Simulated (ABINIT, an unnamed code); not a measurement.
# SrAlSiH (P3m1): the empty states on the mesh step of ABINIT by different routes

Aim: time the empty states on the mesh step for SrAlSiH (P3m1) over ranks and options.

Main program and level: ABINIT 10.8.3; LDA and many-body steps on it, plane waves.

**1. The structure**

It takes space group P3m1 (No. 156, trigonal). Conventional cell: a = 4.229 Å, b = 4.229 Å, c = 4.965 Å, α = 90.00°, β = 90.00°, γ = 120.00°. Nearest to Sr lie 3 H at 2.50 Å and 3 Si at 3.29 Å. Nearest to Al lie 1 H at 1.75 Å and 3 Si at 2.49 Å. Si has 3 Al at 2.49 Å and 3 Sr at 3.29 Å and 3 H at 3.30 Å nearest. Nearest to H lie 1 Al at 1.75 Å and 3 Sr at 2.50 Å. Farther neighbours are not listed.

The cell and positions are those that the Materials Project relaxed with its own functionals (PBE, PBE+U or r2SCAN), kept fixed.

**2. Base**

This step: ABINIT 10.8.3; DFT, LDA, plane waves, norm-conserving pseudopotentials.

The sums over transitions need many empty states on a uniform mesh; this step solves for them.

Input file run.abi:

```
acell 3*1.0 Angstrom
rprim 
  4.229390707967 0.000000000008 0.000000000000
  -2.114695353990 3.662759795625 0.000000000000
  0.000000000000 0.000000000000 4.964784000000
ntypat 4
znucl 38 13 14 1
natom 4
typat 1 2 3 4
xred 
  0.000000000000 0.000000000000 0.000185000000
  0.666666666667 0.333333333333 0.460426000000
  0.333333333333 0.666666666667 0.554735000000
  0.666666666667 0.333333333333 0.107654000000
pp_dirpath "pseudos"
pseudos "Sr.upf, Al.upf, Si.upf, H.upf"
ecut 31
ngkpt 3 3 2
nshiftk 1
shiftk 0 0 0
kptopt 1
chksymbreak 0
iscf -2
irdden 1
istwfk *1
nband 125
nbdbuf 10
tolwfr 1e-09
nstep 60
prtvol 0
indata_prefix "in"
outdata_prefix "out"
tmpdata_prefix "tmp"
```

On the command line:

```bash
> OMP_NUM_THREADS=1 mpirun -n 56 abinit run.abi > log
```

Numbers of over 12 decimals in the logs are rounded to 6 here.

What it wrote:

```text
.Version 10.8.3 of ABINIT. v10.8.2 released Aug 2026.

 Symmetries : space group P3 m 1 (#156); Bravais hP (primitive hexag.)
[... echo of the input left out ...]
== DATASET  1 ==================================================================
-   mpi_nproc: 56, omp_nthreads: 1 (-1 if OMP is not activated)
-    --> not optimal distribution: autoparal keyword recommended in input file <--

--- !DatasetInfo
iteration_state: {dtset: 1, }
dimensions: {natom: 4, nkpt: 6, mband: 125, nsppol: 1, nspinor: 1, nspden: 1, mpw: 4308, }
cutoff_energies: {ecut:  31.0, pawecutdg:  -1.0, }
electrons: {nelect:   1.80000000E+01, charge:   0.00000000E+00, occopt:   1.00000000E+00, tsmear:   1.00000000E-02, }

 Real(R)+Recip(G) space primitive vectors, cartesian coordinates (Bohr,Bohr^-1):
 R(1)=  7.9923901  0.0000000  0.0000000  G(1)=  0.1251190  0.0722375  0.0000000
 R(2)= -3.9961951  6.9216129  0.0000000  G(2)=  0.0000000  0.1444750  0.0000000
 R(3)=  0.0000000  0.0000000  9.3820820  G(3)=  0.0000000  0.0000000  0.1065861
 Unit cell volume ucvol=  5.1901894E+02 bohr^3
 Angles (23,13,12)=  9.00000000E+01  9.00000000E+01  1.20000000E+02 degrees

 getcut: wavevector=  0.0000  0.0000  0.0000  ngfft=  45  45  48
         ecut(hartree)=     31.000   => boxcut(ratio)=   2.04125

--- Pseudopotential description ------------------------------------------------
- Sr Generated using ONCVPSP code by D. R. Hamann
- 38.00000  10.00000  180309                  znucl, zion, pspdat
12 -1012 2 -1 1812                            pspcod,pspxc,lmax,lloc,mmax
     nproj     2     2     2
  pspatm : epsatm=   12.22067766
         --- l  ekb(1:nproj) -->
             0   10.067142    1.054393
             1    7.520551    1.675795
             2    4.085003    0.971115
 pspatm: atomic psp has been read  and splines computed

- Al Generated using ONCVPSP code by D. R. Hamann
- 13.00000   3.00000  180309                  znucl, zion, pspdat
12 -1012 2 -1 1854                            pspcod,pspxc,lmax,lloc,mmax
     nproj     2     2     2
  pspatm : epsatm=    0.57439143
         --- l  ekb(1:nproj) -->
[...]
pspatm: atomic psp has been read  and splines computed

- Si Generated using ONCVPSP code by D. R. Hamann
- 14.00000   4.00000  180309                  znucl, zion, pspdat
12 -1012 2 -1 1510                            pspcod,pspxc,lmax,lloc,mmax
     nproj     2     2     2
  pspatm : epsatm=    6.67003958
         --- l  ekb(1:nproj) -->
[...]
pspatm: atomic psp has been read  and splines computed

- H Generated using ONCVPSP code by D. R. Hamann
-  1.00000   1.00000  180309                  znucl, zion, pspdat
12 -1012 1 -1 1180                            pspcod,pspxc,lmax,lloc,mmax
     nproj     2     1     0
  pspatm : epsatm=    0.35439867
         --- l  ekb(1:nproj) -->
[...]
1   -0.275071
[...]
9.80E-10  8.36E-10  2.34E-10  2.89E-10  8.87E-10  9.18E-11  7.33E-10  2.24E-10
  7.68E-10  3.91E-10  9.66E-11  2.38E-10  2.33E-10  4.31E-10  2.82E-10  6.57E-10
  3.34E-10  9.28E-10  5.33E-10  2.47E-10  5.65E-10  6.46E-10  8.99E-11  1.34E-10
[...]
7.65E-06  3.72E-05  6.85E-05  3.13E-04  2.31E-05
 -1.0829E+00 -4.2642E-01 -4.2016E-01 -4.2016E-01 -1.3861E-01  4.4480E-02
  1.5218E-01  1.8095E-01  1.8095E-01  2.5842E-01  3.1265E-01  3.1265E-01
  3.6083E-01  3.6083E-01  3.7190E-01  3.7190E-01  3.7408E-01  3.9889E-01
[...]
2.3720E+00  2.3720E+00  2.3874E+00  2.3887E+00  2.4330E+00  2.4330E+00
  2.4556E+00  2.4556E+00  2.4882E+00  2.4884E+00  2.4884E+00  2.5651E+00
  2.6140E+00  2.6918E+00  2.6927E+00  2.6958E+00  2.6997E+00
 prteigrs : prtvol=0 or 1, do not print more k-points.

--- !ResultsGS
iteration_state: {dtset: 1, }
comment   : Summary of ground state results
lattice_vectors:
- [  7.9923901,   0.0000000,   0.0000000, ]
- [ -3.9961951,   6.9216129,   0.0000000, ]
- [  0.0000000,   0.0000000,   9.3820820, ]
lattice_lengths: [   7.99239,    7.99239,    9.38208, ]
lattice_angles: [ 90.000,  90.000, 120.000, ] # degrees, (23, 13, 12)
lattice_volume:   5.1901894E+02
convergence: {deltae:  0.000E+00, res2:  0.000E+00, residm:  9.947E-10, diffor:  0.000E+00, }
etotal    :  -4.15405859E+01
entropy   :   0.00000000E+00
fermie    :   2.05492941E-01
cartesian_stress_tensor: null
pressure_GPa: null
xred      :
- [  0.0000E+00,   0.0000E+00,   1.8500E-04, Sr]
- [  6.6667E-01,   3.3333E-01,   4.6043E-01, Al]
- [  3.3333E-01,   6.6667E-01,   5.5473E-01, Si]
- [  6.6667E-01,   3.3333E-01,   1.0765E-01,  H]
cartesian_forces: null
force_length_stats: {min: null, max: null, mean: null, }

 Integrated electronic density in atomic spheres:
 ------------------------------------------------
 Atom  Sphere_radius  Integrated_density
[...]
================================================================================

 ----iterations are completed or convergence reached----

 Mean square residual over all n,k,spin=   44.668E-11; max=  99.469E-11
 reduced coordinates (array xred) for    4 atoms
[...]
0.333333333333      0.666666666667      0.554735000000
       0.666666666667      0.333333333333      0.107654000000

 cartesian coordinates (angstrom) at end:
    1      0.000000     0.000000     0.000918485
    2      2.114695     1.220920     2.285916
    3     -4.33e-12     2.441840     2.754139
    4      2.114695     1.220920     0.534479
 length scales=  1.889726125908  1.889726125908  1.889726125908 bohr
              =  1.000000000000  1.000000000000  1.000000000000 angstroms
 prteigrs : about to open file out_EIG
 Eigenvalues (hartree) for nkpt=   6  k points:
 kpt#   1, nband=125, wtk=  0.05556, kpt=  0.0000  0.0000  0.0000 (reduced coord)
[...]
2.30505    2.33532    2.34209    2.34209    2.37198    2.37198    2.38737    2.38872
   2.43303    2.43303    2.45565    2.45565    2.48816    2.48838    2.48838    2.56514
   2.61400    2.69176    2.69267    2.69584    2.69974
 prteigrs : prtvol=0 or 1, do not print more k-points.

== END DATASET(S) ==============================================================
================================================================================

 -outvars: echo values of variables after computation  --------
            nband         125
             nkpt           6
          spgroup         156
 [... the other variables as echoed above ...]

 Calculation completed.
```

It took 32 s on 56 MPI ranks of Arm Neoverse N1, host not shared; peak memory 3.3 GiB; 29 min of CPU time.

Numbers from this step:

```
gap                                                           : 0.8991 eV
k of the valence top                                          : 0, 0, 0.5
k of the conduction bottom                                    : 0.3333, 0, 0
least direct gap                                              : 1.724 eV
k points computed                                             : 6
lowest point of the top converged band, above the valence top : 60.7783 eV
```

On this mesh the gap is 0.899 eV.

The density comes from a self-consistent run that is not shown.

**3. Ranks (8 × 1)**

run.abi is that of step 2.

On the command line:

```bash
> OMP_NUM_THREADS=1 mpirun -n 8 abinit run.abi > log
```

What it wrote:

```text
.Version 10.8.3 of ABINIT. v10.8.2 released Aug 2026.

 Symmetries : space group P3 m 1 (#156); Bravais hP (primitive hexag.)
[... echo of the input left out ...]
== DATASET  1 ==================================================================
-   mpi_nproc: 8, omp_nthreads: 1 (-1 if OMP is not activated)
-    --> not optimal distribution: autoparal keyword recommended in input file <--

--- !DatasetInfo
iteration_state: {dtset: 1, }
dimensions: {natom: 4, nkpt: 6, mband: 125, nsppol: 1, nspinor: 1, nspden: 1, mpw: 4308, }
cutoff_energies: {ecut:  31.0, pawecutdg:  -1.0, }
[...]
2.30505    2.33532    2.34209    2.34209    2.37198    2.37198    2.38737    2.38872
   2.43303    2.43303    2.45565    2.45565    2.48816    2.48838    2.48838    2.56514
   2.61400    2.69176    2.69267    2.69584    2.69974
 prteigrs : prtvol=0 or 1, do not print more k-points.

== END DATASET(S) ==============================================================
================================================================================

 -outvars: echo values of variables after computation  --------
            nband         125
             nkpt           6
          spgroup         156
 [... the other variables as echoed above ...]

 Calculation completed.
```

Elapsed: 31 s, on 8 MPI ranks; peak memory 0.59 GiB; 4.2 min of CPU time.

Numbers from this step:

* gap: 0.8991 eV
* k of the valence top: 0, 0, 0.5
* k of the conduction bottom: 0.3333, 0, 0
* least direct gap: 1.724 eV
* k points computed: 6
* lowest point of the top converged band, above the valence top: 60.7783 eV

On this mesh the gap is 0.899 eV.

**4. Ranks (16 × 1)**

run.abi is that of step 3.

On the command line:

```bash
> OMP_NUM_THREADS=1 mpirun -n 16 abinit run.abi > log
```

What it wrote:

```text
.Version 10.8.3 of ABINIT. v10.8.2 released Aug 2026.

 Symmetries : space group P3 m 1 (#156); Bravais hP (primitive hexag.)
[... echo of the input left out ...]
== DATASET  1 ==================================================================
-   mpi_nproc: 16, omp_nthreads: 1 (-1 if OMP is not activated)
-    --> not optimal distribution: autoparal keyword recommended in input file <--

--- !DatasetInfo
iteration_state: {dtset: 1, }
dimensions: {natom: 4, nkpt: 6, mband: 125, nsppol: 1, nspinor: 1, nspden: 1, mpw: 4308, }
cutoff_energies: {ecut:  31.0, pawecutdg:  -1.0, }
[...]
2.30505    2.33532    2.34209    2.34209    2.37198    2.37198    2.38737    2.38872
   2.43303    2.43303    2.45565    2.45565    2.48816    2.48838    2.48838    2.56514
   2.61400    2.69176    2.69267    2.69584    2.69974
 prteigrs : prtvol=0 or 1, do not print more k-points.

== END DATASET(S) ==============================================================
================================================================================

 -outvars: echo values of variables after computation  --------
            nband         125
             nkpt           6
          spgroup         156
 [... the other variables as echoed above ...]

 Calculation completed.
```

Wall time 31 s (16 MPI ranks); peak memory 1 GiB.

This step gave:

```yaml
gap: 0.8991 eV
k_of_the_valence_top: 0, 0, 0.5
k_of_the_conduction_bottom: 0.3333, 0, 0
least_direct_gap: 1.724 eV
k_points_computed: 6
lowest_point_of_the_top_converged_band_above_the_valence_top: 60.7783 eV
```

On this mesh the gap is 0.899 eV.

**5. LOBPCG**

Changes to run.abi since step 4:

```diff
@@ -30,2 +30,7 @@
 prtvol 0
+wfoptalg 114
+paral_kgb 1
+np_spkpt 2
+npband 1
+npfft 1
 indata_prefix "in"
```

On the command line:

```bash
> OMP_NUM_THREADS=1 mpirun -n 2 abinit run.abi > log
```

What it wrote:

```text
.Version 10.8.3 of ABINIT. v10.8.2 released Aug 2026.

 Symmetries : space group P3 m 1 (#156); Bravais hP (primitive hexag.)
[... echo of the input left out ...]
== DATASET  1 ==================================================================
-   mpi_nproc: 2, omp_nthreads: 1 (-1 if OMP is not activated)

--- !DatasetInfo
iteration_state: {dtset: 1, }
dimensions: {natom: 4, nkpt: 6, mband: 125, nsppol: 1, nspinor: 1, nspden: 1, mpw: 4308, }
cutoff_energies: {ecut:  31.0, pawecutdg:  -1.0, }
[...]
2.30505    2.33532    2.34209    2.34209    2.37198    2.37198    2.38737    2.38872
   2.43303    2.43303    2.45565    2.45565    2.48816    2.48838    2.48838    2.56514
   2.61399    2.69161    2.69259    2.69291    2.69969
 prteigrs : prtvol=0 or 1, do not print more k-points.

== END DATASET(S) ==============================================================
================================================================================

 -outvars: echo values of variables after computation  --------
            nband         125
             nkpt           6
          spgroup         156
 [... the other variables as echoed above ...]

 Calculation completed.
```

Wall time 98 s (2 MPI ranks); peak memory 0.38 GiB.

This step gave:

* gap: 0.8991 eV
* k of the valence top: 0, 0, 0.5
* k of the conduction bottom: 0.3333, 0, 0
* least direct gap: 1.724 eV
* k points computed: 6
* lowest point of the top converged band, above the valence top: 60.7783 eV

On this mesh the gap is 0.899 eV.

**6. Chebyshev filtering**

Changes to run.abi since step 5:

```diff
@@ -30,3 +30,3 @@
 prtvol 0
-wfoptalg 114
+wfoptalg 111
 paral_kgb 1
```

What it wrote:

```text
.Version 10.8.3 of ABINIT. v10.8.2 released Aug 2026.

 Symmetries : space group P3 m 1 (#156); Bravais hP (primitive hexag.)
[... echo of the input left out ...]
== DATASET  1 ==================================================================
-   mpi_nproc: 2, omp_nthreads: 1 (-1 if OMP is not activated)

--- !DatasetInfo
iteration_state: {dtset: 1, }
dimensions: {natom: 4, nkpt: 6, mband: 125, nsppol: 1, nspinor: 1, nspden: 1, mpw: 4308, }
cutoff_energies: {ecut:  31.0, pawecutdg:  -1.0, }
[...]
2.30505    2.33532    2.34209    2.34209    2.37198    2.37198    2.38737    2.38872
   2.43303    2.43303    2.45565    2.45565    2.48816    2.48838    2.48838    2.56514
   2.61406    2.69228    2.69308    2.69748    2.70073
 prteigrs : prtvol=0 or 1, do not print more k-points.

== END DATASET(S) ==============================================================
================================================================================

 -outvars: echo values of variables after computation  --------
            nband         125
             nkpt           6
          spgroup         156
 [... the other variables as echoed above ...]

 Calculation completed.
```

Elapsed: 4 min, on 2 MPI ranks; peak memory 0.32 GiB.

This step gave:

```
gap                                                           : 0.8991 eV
k of the valence top                                          : 0, 0, 0.5
k of the conduction bottom                                    : 0.3333, 0, 0
least direct gap                                              : 1.724 eV
k points computed                                             : 6
lowest point of the top converged band, above the valence top : 60.7783 eV
```

On this mesh the gap is 0.899 eV.

**7. Line minimisations**

Changes to run.abi since step 6:

```diff
@@ -30,7 +30,3 @@
 prtvol 0
-wfoptalg 111
-paral_kgb 1
-np_spkpt 2
-npband 1
-npfft 1
+nline 2
 indata_prefix "in"
```

On the command line:

```bash
> OMP_NUM_THREADS=1 mpirun -n 56 abinit run.abi > log
```

What it wrote:

```text
.Version 10.8.3 of ABINIT. v10.8.2 released Aug 2026.

 Symmetries : space group P3 m 1 (#156); Bravais hP (primitive hexag.)
[... echo of the input left out ...]
== DATASET  1 ==================================================================
-   mpi_nproc: 56, omp_nthreads: 1 (-1 if OMP is not activated)
-    --> not optimal distribution: autoparal keyword recommended in input file <--

--- !DatasetInfo
iteration_state: {dtset: 1, }
dimensions: {natom: 4, nkpt: 6, mband: 125, nsppol: 1, nspinor: 1, nspden: 1, mpw: 4308, }
cutoff_energies: {ecut:  31.0, pawecutdg:  -1.0, }
[...]
2.30505    2.33532    2.34209    2.34209    2.37198    2.37198    2.38737    2.38872
   2.43303    2.43303    2.45565    2.45565    2.48816    2.48838    2.48838    2.56514
   2.61401    2.69209    2.69288    2.69568    2.70043
 prteigrs : prtvol=0 or 1, do not print more k-points.

== END DATASET(S) ==============================================================
================================================================================

 -outvars: echo values of variables after computation  --------
            nband         125
             nkpt           6
          spgroup         156
 [... the other variables as echoed above ...]

 Calculation completed.
```

Run time: 45 s. Hardware: 56 MPI ranks; peak memory 3.3 GiB.

Numbers from this step:

- gap: 0.8991 eV
- k of the valence top: 0, 0, 0.5
- k of the conduction bottom: 0.3333, 0, 0
- least direct gap: 1.724 eV
- k points computed: 6
- lowest point of the top converged band, above the valence top: 60.7783 eV

On this mesh the gap is 0.899 eV.

(Part 1 of 2 ends here.)

[Paths, hosts, dates, memory and timing lines, banners, echoed tables and standing remarks are left out of the program output.]

[Logs are printed without paths, hosts, clocks, repeated set-up lines and the standing remarks that a program may print on its own settings, such as how far it seeks lower states.]

[Runs of the session that timed out or met a known fault of the program may be left out.]

[Hosts, paths, dates, database ids (printed as entryN), source tags and the programs' standing remarks are cut or masked in the printed files.]

[G0W0 gaps are taken among the corrected bands and points alone; a level outside them can change the order at an edge.]

[Where the unnamed code stands beside ABINIT at settings called matched, ABINIT's density can come from a denser mesh and the files from another edition; pairs whose starting gaps differed by over 0.03 eV were left out, so agreement reads better than it is.]
